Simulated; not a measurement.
**Charge state +1 of H_i (bond centre, by P) in BP (F-43m)**

How does the lattice of BP (F-43m) respond to H_i (bond centre, by P) at charge +1, and which states lie at the filling edge? The model is a cell of 54 host atoms with 1 H put in.

Main program and level: unnamed code; plane-wave PAW DFT, PBE; relaxation and single points of a defect supercell at fixed charge in a uniform background.

### 1. The structure

The cell holds 55 atoms: 27 B, 27 P and 1 H. Its edges and angles: a = 9.648 Å, b = 9.648 Å, c = 9.648 Å, α = 60.0°, β = 60.0°, γ = 60.0°. It derives from BP (space group F-43m). Nearest the centre at fractional (0.292, 0.625, 0.625): H55 at 0.00 Å, B35 at 0.98 Å, P10 at 0.98 Å, P28 at 2.48 Å, P12 at 2.48 Å, P16 at 2.48 Å, B29 at 2.48 Å, B33 at 2.48 Å. The cell carries charge +1.

Structure file:

```xyz
55
Lattice="0.0000 6.8221 6.8221 6.8221 0.0000 6.8221 6.8221 6.8221 0.0000" Properties=species:S:1:pos:R:3 pbc="T T T"
B     0.0000    0.0000    0.0000
P     3.4111    3.4111    3.4111
B     2.2740    2.2740    0.0000
P     5.6851    5.6851    3.4111
B     4.5481    4.5481    0.0000
P     7.9592    7.9592    3.4111
B     2.2740    0.0000    2.2740
P     5.6851    3.4111    5.6851
B     4.5481    2.2740    2.2740
P     7.9592    5.6851    5.6851
B     6.8221    4.5481    2.2740
P    10.2332    7.9592    5.6851
B     4.5481    0.0000    4.5481
P     7.9592    3.4111    7.9592
B     6.8221    2.2740    4.5481
P    10.2332    5.6851    7.9592
B     9.0962    4.5481    4.5481
P    12.5073    7.9592    7.9592
B     0.0000    2.2740    2.2740
P     3.4111    5.6851    5.6851
B     2.2740    4.5481    2.2740
P     5.6851    7.9592    5.6851
B     4.5481    6.8221    2.2740
P     7.9592   10.2332    5.6851
B     2.2740    2.2740    4.5481
P     5.6851    5.6851    7.9592
B     4.5481    4.5481    4.5481
P     7.9592    7.9592    7.9592
B     6.8221    6.8221    4.5481
P    10.2332   10.2332    7.9592
B     4.5481    2.2740    6.8221
P     7.9592    5.6851   10.2332
B     6.8221    4.5481    6.8221
P    10.2332    7.9592   10.2332
B     9.0962    6.8221    6.8221
P    12.5073   10.2332   10.2332
B     0.0000    4.5481    4.5481
P     3.4111    7.9592    7.9592
B     2.2740    6.8221    4.5481
P     5.6851   10.2332    7.9592
B     4.5481    9.0962    4.5481
P     7.9592   12.5073    7.9592
B     2.2740    4.5481    6.8221
P     5.6851    7.9592   10.2332
B     4.5481    6.8221    6.8221
P     7.9592   10.2332   10.2332
B     6.8221    9.0962    6.8221
P    10.2332   12.5073   10.2332
B     4.5481    4.5481    9.0962
P     7.9592    7.9592   12.5073
B     6.8221    6.8221    9.0962
P    10.2332   10.2332   12.5073
B     9.0962    9.0962    9.0962
P    12.5073   12.5073   12.5073
H     8.5277    6.2536    6.2536
```

Known beforehand: the electronic dielectric constant, 9.31, and the static one, 9.42, computed on the host (DFPT, PBEsol, on the r2SCAN cell), and a cell off the functional's own equilibrium shifts the ionic part.

The cell's shortest repeat is 9.6 Å.

Spin is on, and the cell's moment is fixed at 2 μB.

### 2. Relaxation, PBE

Each atom starts 0.05 Å or so off its site in a random direction: a symmetric start keeps its symmetry, and would miss off-centre moves and Jahn–Teller distortions. Forces are taken at the zone centre alone. The cell holds 1 electron fewer than the neutral one, with a uniform background that keeps it neutral on the whole. The moment is locked at 2 μB to get this spin state; other moments, where tried, are runs of their own.

Contents of qp1_M2.relax_smeared/input.yaml:

```yaml
crystal:
  lattice:
    - [0.0, 2.27404919, 2.27404919]
    - [2.27404919, 0.0, 2.27404919]
    - [2.27404919, 2.27404919, 0.0]
  atoms:
    - { symbol: B, position: [0.0, 0.0, 0.0] }
    - { symbol: P, position: [0.75, 0.75, 0.75] }
  supercell: [3, 3, 3]
  defects: [{ interstitial: { symbol: H, position: [0.291667, 0.625, 0.625] } }]
total_charge: 1
basis:
  ecutwfc: 420
  xc_grid: 2
hamiltonian:
  xc: pbe
  pseudopotentials: { kind: paw, paw: { folder: soft_1 } }
kpoints:
  mp_grid: { grid: [1, 1, 1] }
magnetization:
  spin_polarized: true
  initial_magnetization: 2
  spin_locking: { lock_magnetization: hard }
scf:
  occupations: { method: fermi_dirac, width: 0.01 }
  max_iter: 60
output:
  forces: true
  charged_corrections: { epsilon: 9.31, static_epsilon: 9.42 }
relax:
  f_tol: 0.01
  max_steps: 80
  random_displacement: { amplitude: 0.05, seed: 5830 }
checkpoint:
  write: "../qp1_M2.relax_smeared.run"
  compress: false
  write_wavefunctions: true
  write_every: 100000
```

Command:

```console
$ dft run input.yaml --threads 4 --pin off --max-ram 7536MiB --backend cpu --events-out ev --progress --plain --runs-dir out
```

Numbers of over 12 decimals in the logs are rounded to 6 here.

Log:

```text
[... repeated set-up lines and file paths are left out, and long positions are rounded to six places ...]
Engine: dft, aarch64-unknown-linux-gnu
Pseudopotentials: kind: paw
Pseudopotential: B, paw, valence charge 3, recommended cutoff 420 eV (normal), soft_1/B.paw
Pseudopotential: P, paw, valence charge 5, recommended cutoff 420 eV (normal), soft_1/P.paw
Pseudopotential: H, paw, valence charge 1, recommended cutoff 420 eV (normal), soft_1/H.paw
Functional definition: PBE
  parameter kappa = 0.804
  parameter beta = 0.066725
  exchange = pbe_x(kappa = kappa, mu = beta*pi^2/3)
  correlation = pbe_c(beta = beta)
Crystal: 55 atoms, lattice volume = 635.029 Å³
Basis set: ecut = 420 eV, 12339 PW (Γ), exchange–correlation on 144×144×144 points (8 copies of the dense FFT grid, shifted against one another)
Bands: 164, of which v1, the nominal top of the filled ones, is band 108 counted from 1 (107 counted from 0)
Symmetry: 1 space group operations
k-points: 1
Non-local potential: B, projectors of the file, l = 0: 2, l = 1: 2, l = 2: 1
Non-local potential: P, projectors of the file, l = 0: 2, l = 1: 2, l = 2: 1
Non-local potential: H, projectors of the file, l = 0: 2, l = 1: 1
PAW form: soft (Blöchl's): semilocal exchange-correlation on the pseudo side does not see the compensation charge
PAW one-centre angular grid: B, 110 points (default); XC on 64 Gauss nodes
PAW one-centre angular grid: P, 110 points (default); XC on 64 Gauss nodes
PAW one-centre angular grid: H, 110 points (default); XC on 64 Gauss nodes
Initial density: superposition of atomic densities (chi_scale 0.1, normalization cell)
Starting moments: Σ|m| = 2 μB on 55 of 55 sites
Initial wavefunctions: pseudopotential atomic-orbital guess
Functional: x = pbe(κ = 0.804, μ = 0.219515), c = pbe(β = 0.066725)
SCF iter   1: F=—  HF=-24652.970909 eV  |F-HF|=—  |Δ(HF+E_count)|=         —  Δρ=4.94e-2 (↑4.94e-2 ↓4.90e-2)  dr2=6.59e1  dr2_m=1.53e-2  M=2.000 μB ∫|m|=2.000 μB  β_m=0.30  ethr=3.10e-3  ⟨swp⟩=8.0  Hψ=1652  notcnv=0  defer=8
preconditioner: auto → Resta (q_TF=auto, 2.279 Å⁻¹)  ε∞=5.3  [insulator: Δε(μ)=0.070 eV  Ē_g=10.427 eV  σ=0.010 eV  W_gap=0.94  n_scr=136 (ndim 8)  ℏωp=21.6 eV  f_vac=0.000  D(μ)=8.40/eV (n_scr^D=50)  ε∞_Penn≈5.3]
spin=Collinear: Resta preconditioning applied to the charge; magnetization (m = ρ↑ − ρ↓) channel mixes plain (no charge-response kernel on spin).
SCF iter   2: F=—  HF=-24640.656520 eV  |F-HF|=—  |Δ(HF+E_count)|=    1.23e1  Δρ=3.33e-2 (↑3.33e-2 ↓3.31e-2)  dr2=2.84e1  dr2_m=8.11e-3  M=2.000 μB ∫|m|=2.004 μB  β_m=0.58  ethr=3.10e-3  ⟨swp⟩=2.0  Hψ=553  notcnv=0  defer=97
SCF iter   3: F=—  HF=-24631.714901 eV  |F-HF|=—  |Δ(HF+E_count)|=    8.94e0  Δρ=5.82e-3 (↑5.81e-3 ↓5.82e-3)  dr2=9.68e-1  dr2_m=4.37e-4  M=2.000 μB ∫|m|=2.043 μB  β_m=0.73  ethr=3.10e-3  ⟨swp⟩=3.0  Hψ=475  notcnv=0  defer=97
SCF iter   4: F=—  HF=-24631.648938 eV  |F-HF|=—  |Δ(HF+E_count)|=   6.60e-2  Δρ=1.19e-3 (↑1.19e-3 ↓1.18e-3)  dr2=2.89e-2  dr2_m=5.03e-5  M=2.000 μB ∫|m|=2.071 μB  β_m=0.86  ethr=4.48e-4  ⟨swp⟩=2.5  Hψ=608  notcnv=0  defer=97
SCF iter   5: F=—  HF=-24631.684441 eV  |F-HF|=—  |Δ(HF+E_count)|=   3.55e-2  Δρ=2.62e-4 (↑2.62e-4 ↓2.52e-4)  dr2=1.69e-3  dr2_m=3.86e-6  M=2.000 μB ∫|m|=2.077 μB  β_m=0.91  ethr=1.34e-5  ⟨swp⟩=4.0  Hψ=478  notcnv=0  defer=97
SCF iter   6: F=—  HF=-24631.686618 eV  |F-HF|=—  |Δ(HF+E_count)|=   2.18e-3  Δρ=7.28e-5 (↑7.28e-5 ↓6.31e-5)  dr2=2.00e-4  dr2_m=1.45e-6  M=2.000 μB ∫|m|=2.078 μB  β_m=0.88  ethr=7.82e-7  ⟨swp⟩=2.0  Hψ=509  notcnv=0  defer=97
SCF iter   7: F=—  HF=-24631.686702 eV  |F-HF|=—  |Δ(HF+E_count)|=   8.40e-5  Δρ=1.42e-5 (↑1.42e-5 ↓1.38e-5)  dr2=5.37e-6  dr2_m=2.84e-8  M=2.000 μB ∫|m|=2.078 μB  β_m=0.92  ethr=9.25e-8  ⟨swp⟩=2.0  Hψ=446  notcnv=0  defer=97
SCF iter   8: F=—  HF=-24631.686708 eV  |F-HF|=—  |Δ(HF+E_count)|=   6.33e-6  Δρ=4.27e-6 (↑4.27e-6 ↓3.71e-6)  dr2=5.54e-7  dr2_m=8.40e-9  M=2.000 μB ∫|m|=2.078 μB  β_m=0.95  ethr=1.16e-9  ⟨swp⟩=4.0  Hψ=915  notcnv=0
SCF iter   9: F=-24631.686709 eV  HF=-24631.686709 eV  |F-HF|=1.98e-8  |Δ(HF+E_count)|=   3.92e-7  Δρ=1.31e-6 (↑1.31e-6 ↓1.12e-6)  dr2=4.94e-8  dr2_m=8.83e-10  M=2.000 μB ∫|m|=2.078 μB  ethr=2.56e-10  ⟨swp⟩=3.0  Hψ=742  notcnv=0
SCF 1 converged in 9 iterations: F = -24631.686709 eV  dr2 = 4.94e-8
  greatest PAW one-centre occupation: 0.775 electrons in one spin orbital (limit 2), on the P atom at site 9 (counted from 0), in its partial waves of l = 0
relax step   1: F+E_penalty+E_count = -24631.68670875 eV  Δ(F+E_penalty+E_count) = +0.000e0 eV  max|allowed force component| = 2.641e1 eV/Å  Δτ_max = 0.0000 Å  (9 SCF iters, dr2 threshold 2.50e-6 eV, accepted)
[... the SCF cycles and remarks between the steps are left out from here to the last step ...]
relax step   2: F+E_penalty+E_count = -24638.60723403 eV  Δ(F+E_penalty+E_count) = -6.921e0 eV  max|allowed force component| = 1.033e1 eV/Å  Δτ_max = 0.1224 Å  (6 SCF iters, dr2 threshold 1.00e-4 eV, accepted)
relax step   3: F+E_penalty+E_count = -24641.87444274 eV  Δ(F+E_penalty+E_count) = -3.267e0 eV  max|allowed force component| = 3.405e0 eV/Å  Δτ_max = 0.1984 Å  (6 SCF iters, dr2 threshold 1.00e-4 eV, accepted)
relax step   4: F+E_penalty+E_count = -24642.55879295 eV  Δ(F+E_penalty+E_count) = -6.844e-1 eV  max|allowed force component| = 4.964e-1 eV/Å  Δτ_max = 0.2000 Å  (6 SCF iters, dr2 threshold 1.00e-4 eV, accepted)
relax step   5: F+E_penalty+E_count = -24642.13324423 eV  Δ(F+E_penalty+E_count) = +4.255e-1 eV  max|allowed force component| = 1.108e0 eV/Å  Δτ_max = 0.1755 Å  (7 SCF iters, dr2 threshold 1.54e-5 eV, rejected (line search))
relax step   6: F+E_penalty+E_count = -24642.56428529 eV  Δ(F+E_penalty+E_count) = -5.492e-3 eV  max|allowed force component| = 2.031e-1 eV/Å  Δτ_max = 0.0464 Å  (9 SCF iters, accepted)
relax step   7: F+E_penalty+E_count = -24642.59422177 eV  Δ(F+E_penalty+E_count) = -2.994e-2 eV  max|allowed force component| = 1.833e-1 eV/Å  Δτ_max = 0.0085 Å  (6 SCF iters, dr2 threshold 2.58e-6 eV, accepted)
relax step   8: F+E_penalty+E_count = -24642.59749776 eV  Δ(F+E_penalty+E_count) = -3.276e-3 eV  max|allowed force component| = 9.294e-2 eV/Å  Δτ_max = 0.0069 Å  (5 SCF iters, dr2 threshold 5.62e-6 eV, accepted)
relax step   9: F+E_penalty+E_count = -24642.59880185 eV  Δ(F+E_penalty+E_count) = -1.304e-3 eV  max|allowed force component| = 3.125e-2 eV/Å  Δτ_max = 0.0070 Å  (6 SCF iters, dr2 threshold 2.22e-6 eV, accepted)
relax step  10: F+E_penalty+E_count = -24642.57973586 eV  Δ(F+E_penalty+E_count) = +1.907e-2 eV  max|allowed force component| = 1.261e-1 eV/Å  Δτ_max = 0.0104 Å  (7 SCF iters, dr2 threshold 1.10e-7 eV, rejected (line search))
relax step  11: F+E_penalty+E_count = -24642.59909114 eV  Δ(F+E_penalty+E_count) = -2.893e-4 eV  max|allowed force component| = 1.453e-2 eV/Å  Δτ_max = 0.0051 Å  (6 SCF iters, accepted)
relax step  12: F+E_penalty+E_count = -24642.59915192 eV  Δ(F+E_penalty+E_count) = -6.079e-5 eV  max|allowed force component| = 1.623e-2 eV/Å  Δτ_max = 0.0049 Å  (5 SCF iters, accepted)
relax step  13: F+E_penalty+E_count = -24642.59922379 eV  Δ(F+E_penalty+E_count) = -7.186e-5 eV  max|allowed force component| = 1.369e-2 eV/Å  Δτ_max = 0.0068 Å  (5 SCF iters, accepted)
relax step  14: F+E_penalty+E_count = -24642.59930499 eV  Δ(F+E_penalty+E_count) = -8.120e-5 eV  max|allowed force component| = 6.687e-3 eV/Å  Δτ_max = 0.0132 Å  (5 SCF iters, dr2 threshold 1.33e-7 eV, accepted)
relax step  15: F+E_penalty+E_count = -24642.59930499 eV  Δ(F+E_penalty+E_count) = -3.165e-10 eV  max|allowed force component| = 6.681e-3 eV/Å  Δτ_max = 0.0000 Å  (2 SCF iters, accepted)
SCF iter   1: F=—  HF=-24642.598907 eV  |F-HF|=—  |Δ(HF+E_count)|=         —  Δρ=5.74e-5 (↑5.24e-5 ↓5.74e-5)  dr2=4.56e-5  dr2_m=6.05e-7  M=2.000 μB ∫|m|=2.113 μB  β_m=0.30  ethr=1.82e-7  ⟨swp⟩=4.5  Hψ=770  notcnv=0  defer=98
SCF iter   2: F=—  HF=-24642.599314 eV  |F-HF|=—  |Δ(HF+E_count)|=   4.07e-4  Δρ=4.13e-5 (↑3.78e-5 ↓4.13e-5)  dr2=2.25e-5  dr2_m=3.50e-7  M=2.000 μB ∫|m|=2.113 μB  β_m=0.65  ethr=2.11e-8  ⟨swp⟩=1.5  Hψ=379  notcnv=0  defer=98
SCF iter   3: F=—  HF=-24642.599310 eV  |F-HF|=—  |Δ(HF+E_count)|=   3.69e-6  Δρ=3.35e-6 (↑2.93e-6 ↓3.35e-6)  dr2=1.63e-7  dr2_m=9.01e-9  M=2.000 μB ∫|m|=2.113 μB  β_m=0.71  ethr=1.04e-8  ⟨swp⟩=2.0  Hψ=444  notcnv=0  defer=98
iter 4 did not close the SCF: its close was put off for a magnetic moment that had not settled (scf_convergence_deferred on its scf_iter line)
SCF iter   4: F=-24642.599310 eV  HF=-24642.599310 eV  |F-HF|=7.42e-9  |Δ(HF+E_count)|=   1.35e-8  Δρ=9.86e-7 (↑9.75e-7 ↓9.86e-7)  dr2=1.37e-8  dr2_m=1.33e-9  M=2.000 μB ∫|m|=2.113 μB  β_m=0.85  ethr=4.63e-11  ⟨swp⟩=4.5  Hψ=934  notcnv=0
SCF iter   5: F=-24642.599310 eV  HF=-24642.599310 eV  |F-HF|=4.73e-10  |Δ(HF+E_count)|=   9.64e-9  Δρ=2.05e-7 (↑2.02e-7 ↓2.05e-7)  dr2=6.96e-10  dr2_m=6.88e-11  M=2.000 μB ∫|m|=2.113 μB  ethr=6.34e-12  ⟨swp⟩=1.5  Hψ=786  notcnv=0
SCF 16 converged in 5 iterations: F = -24642.599310 eV  dr2 = 6.96e-10
relax step  16: F+E_penalty+E_count = -24642.59931004 eV  Δ(F+E_penalty+E_count) = -5.058e-6 eV  max|allowed force component| = 3.121e-3 eV/Å  Δτ_max = 0.0036 Å  (5 SCF iters, accepted)
NSCF: frozen V_eff on 1 k-points
the band table was solved once a step of the walk had ended and its energy, with any forces and stress, was formed, with the checks that follow a solve (1875 applications of the Hamiltonian). They found nothing against the state; [...]
SCF converged after 5 iterations
Magnetization: 2.0000 μB (109.0000 up, 107.0000 down)
Absolute magnetization: 2.1161 μB (∫|ρ↑−ρ↓|, with the PAW one-centre terms)
Spin contamination: 0.0034 ħ² per cell (⟨S²⟩ above its minimum at these occupations)
Per-site moments (μB) at R_I (Å): [(0.015136, 0.808998), (0.00788812, 0.810695), (0.014871, 0.808462), [... 52 left out ...]
Free energy (F): -24642.599310 eV
Harris-Foulkes:  -24642.599310 eV  (|F-HF|=4.73e-10)
Internal energy: -24642.599305 eV  (E = F + TS)
E sigma→0 (E₀):  -24642.599307 eV
Entropy (-TS):   -0.000005 eV (-0.000 meV/atom)
Fermi energy:    9.364108 (↑ 9.952074, ↓ 9.274641) eV
--- Per-component energies (eV) ---
  E_band       = 606.388301
  E_kinetic    = 3310.533091
  E_local      = -1739.811487  (includes V_loc(G=0)·N_el)
  E_nonlocal   = 1063.016960
  E_hartree    = 491.690109
  E_xc         = -2888.347725
  E_vxc        = -2734.169733  (∫ρ·V_xc dr)
  E_paw        = -17180.579284  (= ΣΔE_a)
  E_vpaw       = -276.559740  (= ΣTr[D̂ρ^β])
  E_aug_tail   = -0.000971  (compensation charges beyond the density's cutoff)
  E_ewald      = -7699.099998
  E_smearing   = -0.000005  (= −TS)
  E_closure    = 0.000000  (closes the sum)
  E_deformation_potential = 16.169899  (in the stress; not in F)
  Σ components = -24642.599310   (vs F -24642.599310, Δ=0.00e0)
--- Forces (eV/Å), atoms counted from 1 ---
  atom   1  B     -0.00076472     0.00145423     0.00042315
  atom   2  P     -0.00133156    -0.00042442     0.00088863
  [... 7 atoms left out ...]
  atom  10  P      0.00031973     0.00001724     0.00008551
  [... 1 atom left out ...]
  atom  12  P      0.00013465     0.00019994     0.00057983
  [... 3 atoms left out ...]
  atom  16  P      0.00035335     0.00030795     0.00085034
  atom  17  B      0.00104225     0.00017446     0.00025215
  [... 10 atoms left out ...]
  atom  28  P      0.00141075    -0.00134470    -0.00095285
  atom  29  B     -0.00040096     0.00183737     0.00052853
  [... 3 atoms left out ...]
  atom  33  B     -0.00024136     0.00056598     0.00026027
  [... 1 atom left out ...]
  atom  35  B     -0.00019569     0.00006149    -0.00099654
  [... 15 atoms left out ...]
  atom  51  B      0.00031714     0.00047664     0.00011680
  [... 3 atoms left out ...]
  atom  55  H     -0.00004829    -0.00063904    -0.00054044
  max |Σ_I F_I| component: 9.84e-6 eV/Å
--- Charged-cell corrections in eV (Makov–Payne, q = +1.000 e, ε = 9.420) ---
  F (periodic)     = -24642.599310  (uncorrected; the corrections below are reported, never added to it)
  E_corr1          = +0.256830  (monopole, q²α_M/2εL)
  F Makov-Payne    = -24642.342480  (F + E_corr1; no measured alignment; for a localised charge, not one spread in a band: unchecked)
  no potential alignment in this run, which stands beside a crystal: run the host's input off dft write-host-input, and read the two finished runs by dft place-levels (neither reads a slab, a wire or a sheet, whose cell leaves a vacuum)
--- Band table (eV) ---
  k-point 0 ↑: bands = ["-6.2526", "-4.6987", "-4.3764", "-4.3243", [... 156 left out ...] "16.6725", "17.1627", "17.2406", "17.2674"]
  k-point 0 ↓: bands = ["-6.1952", "-4.5437", "-4.3234", "-4.2849", [... 156 left out ...] "16.8906", "17.2636", "17.2682", "17.3109"]
--- Relaxed structure (16 steps of the walk, 14 accepted, 0 SCFs on fresh bases) ---
  F+E_penalty+E_count = -24642.59931004 eV   max|allowed force component| = 3.121e-3 eV/Å
  atoms:
    - { symbol: B, position: [-0.001928, 0.001424, 0.000310] }
    - { symbol: P, position: [0.250274, 0.249594, 0.248493] }
    [... 7 atoms left out ...]
    - { symbol: P, position: [0.228998, 0.563825, 0.562716] }
    [... 1 atom left out ...]
    - { symbol: P, position: [0.251980, 0.585342, 0.920736] }
    [... 3 atoms left out ...]
    - { symbol: P, position: [0.251977, 0.921836, 0.584234] }
    - { symbol: B, position: [-0.007664, 0.667126, 0.666021] }
    [... 10 atoms left out ...]
    - { symbol: P, position: [0.588640, 0.585316, 0.584211] }
    - { symbol: B, position: [0.330747, 0.328463, 0.665866] }
    [... 3 atoms left out ...]
    - { symbol: B, position: [0.330757, 0.666983, 0.327353] }
    [... 1 atom left out ...]
    - { symbol: B, position: [0.346830, 0.681928, 0.680819] }
    [... 15 atoms left out ...]
    - { symbol: B, position: [0.663575, 0.668504, 0.334585] }
    [... 3 atoms left out ...]
    - { symbol: H, position: [0.298412, 0.628068, 0.626998] }
```

Elapsed: 76 s, on 4 threads of Arm Neoverse V2, shared host; peak memory 1 GiB; 4.9 min of CPU time.

The steps of the relaxation:

| step | energy less that of the first step (eV) | largest force component (eV/Å) |
| --- | --- | --- |
| 1 | 0.0000 | 26.4057 |
| 2 | -6.9205 | 10.3332 |
| 3 | -10.1877 | 3.4052 |
| 4 | -10.8721 | 0.4964 |
| 5 | -10.4465 | 1.1080 |
| 6 | -10.8776 | 0.2031 |
| 7 | -10.9075 | 0.1833 |
| 8 | -10.9108 | 0.0929 |
| 9 | -10.9121 | 0.0312 |
| 10 | -10.8930 | 0.1261 |
| 11 | -10.9124 | 0.0145 |
| 12 | -10.9124 | 0.0162 |
| 13 | -10.9125 | 0.0137 |
| 14 | -10.9126 | 0.0067 |
| 15 | -10.9126 | 0.0067 |
| 16 | -10.9126 | 0.0031 |

Relaxation steps 5, 10 were tried and not accepted.

The atoms that moved most (Å, from the sites as typed, ahead of the random displacement, the mean shift of all atoms taken out):

| atom | dx | dy | dz | length |
| --- | --- | --- | --- | --- |
| P10 | -0.277 | -0.276 | -0.276 | 0.479 |
| B35 | 0.197 | 0.196 | 0.196 | 0.341 |
| H55 | 0.031 | 0.067 | 0.067 | 0.100 |
| P28 | 0.016 | 0.050 | 0.050 | 0.072 |
| B17 | -0.005 | -0.049 | -0.049 | 0.069 |
| P12 | 0.038 | 0.049 | 0.027 | 0.068 |
| P16 | 0.038 | 0.027 | 0.049 | 0.068 |
| B29 | -0.042 | -0.015 | -0.051 | 0.068 |

The largest force component ends at 0.0031 eV/Å, within the tolerance of 0.01 eV/Å. The energy fell by 10.91 eV, counted from the randomly displaced start.

Neighbours of H55 at the end:

| atom | distance (Å) |
| --- | --- |
| B35 | 1.230 |
| P10 | 1.560 |
| P28 | 2.458 |
| P12 | 2.480 |
| P16 | 2.480 |
| B29 | 2.593 |
| B33 | 2.593 |
| B17 | 2.631 |

Among the bonds that opened: P10–B35 1.97 to 2.79 Å.

[end of part 1 of 2]

[Logs are printed without paths, hosts, clocks, repeated set-up lines and the standing remarks that a program may print on its own settings, such as how far it seeks lower states.]

[Hosts, paths, dates, database ids (printed as entryN), source tags and the programs' standing remarks are cut or masked in the printed files.]

[A defect's name tells the site on which it was built; relaxed atoms can leave that site.]

[For some hosts the program warned that the k-mesh of the response run may be too coarse for force constants and the static dielectric constant; such warnings are not shown here.]
